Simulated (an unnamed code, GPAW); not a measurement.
# Second-order optical response of RbS3I (model structure)

Aim: the second-order susceptibility of RbS3I (model structure), which has no centre of inversion. The structure is a model built here, which may or may not match a known phase. It was built so: All K replaced by Rb and O replaced by S in the R3m structure of KIO3. The cell is first relaxed with the unnamed code.

Calculated with GPAW 26.7.0; DFT, PBE, plane-wave PAW (GPAW data sets), scalar-relativistic, independent-particle second-harmonic generation.

**1. The structure**

It takes space group R3m (No. 160, trigonal). The conventional cell has a = 7.755 Å, b = 7.755 Å, c = 9.694 Å, α = 90.00°, β = 90.00°, γ = 120.00°. Nearest to I lie 3 S at 2.19 Å and 7 Rb at 4.73 to 4.79 Å. Nearest to Rb lie 12 S at 3.69 to 4.25 Å and 7 I at 4.73 to 4.79 Å. Nearest to S lie 1 I at 2.19 Å and 4 Rb at 3.69 to 4.25 Å. All K replaced by Rb and O replaced by S in the R3m structure of KIO3. Farther neighbours and most contacts between anions are not listed.

Structure file:

```cif
data_structure
_symmetry_space_group_name_H-M 'R3m:H'
_symmetry_Int_Tables_number 160
_cell_length_a 7.7554
_cell_length_b 7.7554
_cell_length_c 9.6939
_cell_angle_alpha 90.000
_cell_angle_beta 90.000
_cell_angle_gamma 120.000
_cell_volume 504.95
loop_
_atom_site_label
_atom_site_type_symbol
_atom_site_symmetry_multiplicity
_atom_site_Wyckoff_symbol
_atom_site_fract_x
_atom_site_fract_y
_atom_site_fract_z
_atom_site_occupancy
I1 I 3 a 0.33333 0.66667 0.16667 1
Rb1 Rb 3 a 0.33333 0.66667 0.67597 1
S1 S 9 b 0.04200 0.52100 0.06520 1
```

**2. Relaxation**

Spectra hang on bond lengths, so the cell is first brought to its minimum.

This step: DFT, PBE, plane-wave PAW, default files, scalar-relativistic, relaxation (unnamed code).

input.yaml reads:

```yaml
crystal:
  lattice:
    - [3.8777219995, 2.2388038403, 3.23131267]
    - [-3.8777219995, 2.2388038403, 3.23131267]
    - [0.0, -4.4776076805, 3.23131267]
  atoms:
    - { symbol: I, position: [0.5, 0.5, 0.5] }
    - { symbol: Rb, position: [0.0093, 0.0093, 0.0093] }
    - { symbol: S, position: [0.1072, 0.5442, 0.5442] }
    - { symbol: S, position: [0.5442, 0.5442, 0.1072] }
    - { symbol: S, position: [0.5442, 0.1072, 0.5442] }
kpoints:
  mp_grid: { grid: [4, 4, 4] }
scf:
  occupations: { method: fermi_dirac, width: 0.05 }
hamiltonian:
  xc: pbe
output:
  forces: true
  stress: true
relax:
  f_tol: 0.02
  max_steps: 50
  cell: {}
```

Launch:

```
$ dft run input.yaml --threads 1 --pin off --max-ram 4096MiB --backend cpu --events-out ev --progress --plain --runs-dir out
```

Numbers of over 12 decimals in the logs are rounded to 6 here.

What it wrote:

```text
Engine: dft, aarch64-unknown-linux-gnu
Pseudopotentials: kind: paw
Pseudopotential: I, paw, valence charge 17, recommended cutoff 420 eV (normal), I.paw
Pseudopotential: Rb, paw, valence charge 9, recommended cutoff 420 eV (normal), Rb.paw
Pseudopotential: S, paw, valence charge 6, recommended cutoff 420 eV (normal), S.paw
Functional definition: PBE
  parameter kappa = 0.804
[...]
cell:  # Å, volume = 171.2034 Å³
    - [3.620273, 2.090166, 3.770849]
    - [-3.620273, 2.090166, 3.770849]
    - [2.2002878725982963e-17, -4.180331, 3.770849]
  atoms:
    - { symbol: I, position: [0.482853, 0.482853, 0.482853] }
    - { symbol: Rb, position: [0.00356954, 0.00356954, 0.00356954] }
    - { symbol: S, position: [0.058938, 0.579770, 0.579770] }
    - { symbol: S, position: [0.579770, 0.579770, 0.058938] }
    - { symbol: S, position: [0.579770, 0.058938, 0.579770] }
[key lines of the parts left out:]
SCF converged after 6 iterations
Free energy (F): -13486.332562 eV
Fermi energy:    3.443746 eV
P = ⅓ Tr σ = -0.0034 GPa (-0.034 kbar)
```

The job ended after 66 s (1 thread of Arm Neoverse V1, shared host; peak memory 0.37 GiB).

The steps of the relaxation:

```csv
step,energy less that of the first step (eV),largest force component (eV/Å),pressure (GPa),volume (Å³)
1,0.0000,2.6475,5.63,168.32
2,-0.6368,0.0695,-0.25,172.34
3,-0.6869,0.0466,-0.19,170.53
4,-0.7682,0.1337,0.38,164.35
5,-0.7850,0.1642,0.62,163.31
6,-0.7950,0.0255,0.13,167.22
7,-0.7960,0.0170,0.00,168.94
8*,-0.7989,0.0170,0.04,168.94
9,-0.7997,0.0137,-0.03,170.78
10,-0.7998,0.0109,0.00,171.20
11*,-0.7999,0.0109,0.00,171.20
```

Relaxation steps marked * repeat the geometry before them on a plane-wave basis chosen anew for their cell, so energy and pressure can jump there.

Forces are held to the 6 operations that the run works with; a distortion that breaks them can't arise in this run.

```csv
cell as run,before,after,change
a (Å),5.522,5.630,+2.0 %
b (Å),5.522,5.630,+2.0 %
c (Å),5.522,5.630,+2.0 %
α (°),89.22,80.04,-10.3 %
β (°),89.22,80.04,-10.3 %
γ (°),89.22,80.04,-10.3 %
volume (Å³/atom),33.66,34.24,+1.7 %
```

The atoms that moved most (Å, as changes of fractional coordinates times the final cell):

```csv
atom,dx,dy,dz,length
S3,-0.303,-0.175,0.086,0.361
S5,0.303,-0.175,0.086,0.361
S4,0.000,0.350,0.086,0.361
I1,0.000,0.000,-0.194,0.194
Rb2,0.000,0.000,-0.065,0.065
```

Final coordinates:

```cif
data_structure
_symmetry_space_group_name_H-M 'P 1'
_symmetry_Int_Tables_number 1
_cell_length_a 5.6298
_cell_length_b 5.6298
_cell_length_c 5.6298
_cell_angle_alpha 80.040
_cell_angle_beta 80.040
_cell_angle_gamma 80.040
_cell_volume 171.20
loop_
_atom_site_label
_atom_site_type_symbol
_atom_site_fract_x
_atom_site_fract_y
_atom_site_fract_z
_atom_site_occupancy
I1 I 0.48285 0.48285 0.48285 1
Rb2 Rb 0.00357 0.00357 0.00357 1
S3 S 0.05894 0.57977 0.57977 1
S4 S 0.57977 0.57977 0.05894 1
S5 S 0.57977 0.05894 0.57977 1
```

The relaxation ends with a largest force component of 0.011 eV/Å and a pressure of 0.00 GPa.

**3. Ground state**

The self-consistent density comes first; it also tells whether there is a gap, which decides the occupations and the need for a Drude term.

This step: DFT, PBE, plane-wave PAW (GPAW data sets), scalar-relativistic, ground state (GPAW 26.7.0).

gs.py reads:

```python
from ase import Atoms
from ase.dft.bandgap import bandgap
from gpaw import GPAW, PW, FermiDirac

atoms = Atoms(['I', 'Rb', 'S', 'S', 'S'],
              cell=[[3.620273025166, 2.090165605620, 3.770849145800],
                    [-3.620273025166, 2.090165605620, 3.770849145800],
                    [0.000000000000, -4.180331211239, 3.770849145800]],
              scaled_positions=[[0.482853430900, 0.482853430900, 0.482853430900],
                                [0.003569541100, 0.003569541100, 0.003569541100],
                                [0.058937578800, 0.579769724600, 0.579769724600],
                                [0.579769724600, 0.579769724600, 0.058937578800],
                                [0.579769724600, 0.058937578800, 0.579769724600]],
              pbc=[True, True, True])
atoms.calc = GPAW(mode=PW(500), xc='PBE', kpts={'size': (4, 4, 4), 'gamma': True},
                  occupations=FermiDirac(0.05), maxiter=150, txt='gs.txt')
print('energy (eV)', atoms.get_potential_energy())
print('Fermi level (eV)', atoms.calc.get_fermi_level())
print('valence electrons', atoms.calc.get_number_of_electrons())
print('gap (eV)', bandgap(atoms.calc, output=None)[0])
print('direct gap (eV)', bandgap(atoms.calc, direct=True, output=None)[0])
atoms.calc.write('gs.gpw')
```

Launch:

```
$ OMP_NUM_THREADS=1 python gs.py
```

What it wrote:

```text
__  _  _
 | _ |_)|_||  |
 |__||  | ||/\| - 26.7.0

Versions:
  Python: 3.12.14
  ASE:    3.29.0
  Numpy:  2.5.5
  Scipy:  1.18.1
  Libxc:  7.0.0

Input parameters:
  mode=PW(ecut=500.0),
  kpts=MonkhorstPack(size=(4, 4, 4), gamma=True),
  maxiter=150,
  occupations=Occupations(name='fermi-dirac', width=0.05, fixmagmom=False),
  xc=XC(name='PBE')

Diagonalizing LCAO Hamiltonian
Converting LCAO to pw mode

            IS
[...]
|          9 |        -3.333 |     2.000 |
|         10 |        -3.157 |     2.000 |
[...]
|         19 |         4.982 |     0.000 |
|         20 |         5.821 |     0.000 |

Gap: 0.405 eV
Transition (v -> c):
  (s=0, k=12, n=16, [0.50, 0.50, 0.50]) -> (s=0, k=12, n=17, [0.50, 0.50, 0.50])
No difference between direct/indirect transitions

--- standard output ---
energy (eV) -14.402244
Fermi level (eV) 2.203169
valence electrons 34.0
gap (eV) 0.405414
direct gap (eV) 0.405414
[key lines of the parts left out:]
Converged in 9 steps
Free energy:     -14.402437
dipole moment: (0.000000, -0.000000, -63.626657)  # |e|*Ang
```

This step gave:

| Item | Value |
| --- | --- |
| energy | -14.40 eV |
| Fermi energy | 2.203 eV |
| gap on the k-mesh | 0.4054 eV |
| direct gap on the mesh | 0.4054 eV |
| electrons | 34 |

There is a gap, 0.41 eV on this mesh (points off the mesh can give less).

**4. Momentum matrix elements**

First the matrix elements, on the mesh without point-group folding.

This step: DFT, PBE, plane-wave PAW (GPAW data sets), scalar-relativistic, bands at fixed density, momentum matrix elements (GPAW 26.7.0).

nlo.py reads:

```python
from ase.dft.bandgap import bandgap
from gpaw import GPAW, FermiDirac
from gpaw.nlopt.matrixel import make_nlodata

calc = GPAW('gs.gpw').fixed_density(kpts={'size': (6, 6, 6), 'gamma': False}, nbands=47, convergence={'bands': 41},
                                    occupations=FermiDirac(0.001), symmetry={'point_group': False, 'time_reversal': True}, txt='nlo.txt')
print('gap (eV)', bandgap(calc, output=None)[0])
print('direct gap (eV)', bandgap(calc, direct=True, output=None)[0])
print('top band over the Fermi level (eV)', min(calc.get_eigenvalues(kpt=k)[40] for k in range(len(calc.get_ibz_k_points()))) - calc.get_fermi_level())
calc.write('nlo.gpw', mode='all')
make_nlodata('nlo.gpw', ni=5, nf=41).write('mml.npz')
```

Launch:

```
$ OMP_NUM_THREADS=1 python nlo.py
```

What it wrote:

```text
Diagonalizing LCAO Hamiltonian
Converting LCAO to pw mode
convergence criteria:
- Maximum integral of absolute [eigenst]ate change: 4e-08 eV^2 / valence electron
maximum number of iterations: 150

SCF iterations
|iter     |      energy | eigst |  dens |
|iter:   1||             | +3.12 |       |
|iter:   2||             | +1.76 |       |
|iter:   3||             | +0.85 |       |
[...]
|iter:  13||             | -6.66 |       |
|iter:  14||             | -7.22 |       |
|iter:  15||             | -7.53c|       |
SCF steps: 15
  __  _  _
 | _ |_)|_||  |
[...]
Versions:
  Python: 3.12.14
  ASE:    3.29.0
  Numpy:  2.5.5
  Scipy:  1.18.1
  Libxc:  7.0.0

Input parameters:
  mode=PW(ecut=500.0),
  convergence={'bands': 41},
  gpts=array([30, 30, 30]),
  kpts=MonkhorstPack(size=(6, 6, 6), gamma=False),
  maxiter=150,
  nbands=47,
  occupations=Occupations(name='fermi-dirac', width=0.001, fixmagmom=False),
  parallel={},
  symmetry=Symmetry(point_group=False),
  xc=XC(name='PBE')

--- standard output ---
gap (eV) 0.568117
direct gap (eV) 0.568117
top band over the Fermi level (eV) 12.498555
Calculating momentum matrix elements for spin channel 0.
```

This step gave:

- direct gap on the mesh: 0.5681 eV

**5. Second-harmonic generation**

The second-order response, which needs sums over three bands.

This step: DFT, PBE, plane-wave PAW (GPAW data sets), scalar-relativistic, independent-particle second-harmonic generation (GPAW 26.7.0).

shg.py reads:

```python
import numpy as np
from gpaw.mpi import world
from gpaw.nlopt.basic import NLOData
from gpaw.nlopt.shg import get_shg

nlodata = NLOData.load('mml.npz', comm=world)
w = np.linspace(0.05, 6, 121)
for pol in ['xxy', 'xxz', 'zxx']:
    x = get_shg(nlodata, freqs=w, eta=0.05, pol=pol, eshift=0, gauge='lg', out_name=f'shg_{pol}.npy')
    np.savetxt(f'shg_{pol}.txt', np.c_[w, x[1].real * 1e12, x[1].imag * 1e12], fmt='%.5g', header='eV, Re and Im chi(2) in pm/V')
```

Launch:

```
$ OMP_NUM_THREADS=1 python shg.py
```

What it wrote:

```text

--- standard output ---
Calculating SHG spectrum (in 1 cores).
Calculation in the lg gauge for element xxy.

Calculating SHG spectrum (in 1 cores).
Calculation in the lg gauge for element xxz.

Calculating SHG spectrum (in 1 cores).
Calculation in the lg gauge for element zxx.
```

This step gave:

```
largest chi(2) component at low energy : 189.1 pm/V
largest chi(2) at a resonance          : 1802 pm/V
```

Sum at mesh points, not converged in k. The |χ(2)(−2ω;ω,ω)| by pump photon energy:

```csv
pump photon energy (eV),xxy (pm/V),xxz (pm/V),zxx (pm/V)
0.25,230,236,94.1
0.50,158,702,118
0.75,281,202,442
1.00,669,757,1552
1.25,960,479,408
1.50,743,191,173
1.75,364,175,209
2.00,325,137,145
2.25,165,100,143
2.50,176,125,84.8
2.75,280,92.2,194
3.00,158,21.7,268
3.25,204,87.4,71.2
3.50,202,35.8,143
3.75,29.1,16.5,186
4.00,76.0,39.3,66.2
4.25,23.2,43.6,53.3
4.50,18.4,13.4,78.3
4.75,16.5,8.45,21.6
5.00,6.46,22.9,25.1
5.25,18.7,7.10,4.53
5.50,29.6,16.4,30.8
5.75,36.1,18.1,72.1
6.00,46.5,25.0,28.9
```

**6. Shift current**

The shift current is the intrinsic part of the bulk photovoltaic effect.

This step: DFT, PBE, plane-wave PAW (GPAW data sets), scalar-relativistic, independent-particle shift current (GPAW 26.7.0).

shift.py reads:

```python
import numpy as np
from gpaw.mpi import world
from gpaw.nlopt.basic import NLOData
from gpaw.nlopt.shift import get_shift

nlodata = NLOData.load('mml.npz', comm=world)
w = np.linspace(0.0, 8, 121)
for pol in ['xxy', 'xxz', 'zxx']:
    x = get_shift(nlodata, freqs=w, eta=0.2, pol=pol, eshift=0, Etol=0.01, out_name=f'shift_{pol}.npy')
    np.savetxt(f'shift_{pol}.txt', np.c_[w, x[1].real * 1e6], fmt='%.5g', header='eV, sigma in uA/V^2')
```

Launch:

```
$ OMP_NUM_THREADS=1 python shift.py
```

What it wrote:

```text

--- standard output ---
Calculating shift current (in 1 cores).
Calculation for element xxy.

Calculating shift current (in 1 cores).
Calculation for element xxz.

Calculating shift current (in 1 cores).
Calculation for element zxx.
```

Read-outs, printed or worked out from the files:

| Property | Result |
| --- | --- |
| largest shift conductivity in size | 17.68 uA/V² |

Sum at mesh points, not converged in k. The shift-current conductivity by photon energy; values in uA/V²:

```csv
photon energy (eV),xxy,xxz,zxx
0.0,0,0,0
0.2,0.0370,0.0148,0.104
0.4,0.134,0.132,0.315
0.6,0.481,0.677,0.950
0.8,1.46,2.24,2.62
1.0,0.692,0.932,2.00
1.2,-1.58,-2.65,-0.940
1.4,-3.42,-6.33,-2.84
1.6,-8.32,-11.1,-4.32
1.8,-10.9,-13.6,-7.30
2.0,-8.78,-11.7,-8.01
2.2,-3.44,-10.2,-4.77
2.4,1.17,-14.0,-4.68
2.6,4.85,-17.1,-2.17
2.8,7.58,-16.7,-0.612
3.0,8.20,-11.7,3.84
3.2,9.21,-7.02,1.75
3.4,8.00,-6.29,-0.425
3.6,7.25,-6.19,-2.14
3.8,5.81,-4.91,-1.16
4.0,3.49,-4.78,1.28
4.2,2.18,-2.71,2.02
4.4,2.41,-1.22,2.72
4.6,2.27,0.279,2.74
4.8,1.61,1.51,1.99
5.0,1.12,2.72,1.54
5.2,0.643,3.14,1.51
5.4,0.971,3.72,1.64
5.6,1.42,4.03,1.78
5.8,2.41,3.08,1.86
6.0,3.67,1.38,2.04
6.2,5.15,0.920,2.13
6.4,6.25,-0.116,1.67
6.6,8.70,0.214,0.502
6.8,8.26,2.58,0.469
7.0,9.11,12.0,3.32
7.2,11.0,10.8,7.41
7.4,6.92,10.3,8.00
7.6,0.625,10.9,6.77
7.8,-2.88,11.8,5.88
8.0,-2.32,10.3,4.24
```

**7. Outcome**

```yaml
largest_chi_2_component_at_low_energy_second_harmonic_generation_xxy: 189 pm/V
largest_shift_conductivity_in_size_shift_current: 17.7 uA/V²
```

The largest component at low energy is 189 pm/V; the highest resonance of the components run reaches 1802 pm/V on the program's fine grid, a height that hangs on mesh and broadening. Heights and fine structure depend on the k-mesh and the broadening typed. These are independent-particle sums without local fields or excitons, and a gap that is too small makes χ(2) too large. Far below the gap xxz and zxx should agree (Kleinman symmetry); they don't here, so these values are doubtful. Spin-orbit coupling is left out although heavy atoms are present.

[Machine, clock and banner lines and Python warnings are left out of the logs.]

[Logs are printed without paths, hosts, clocks, repeated set-up lines and the standing remarks that a program may print on its own settings, such as how far it seeks lower states.]

[Hosts, paths, dates, database ids (printed as entryN), source tags and the programs' standing remarks are cut or masked in the printed files.]
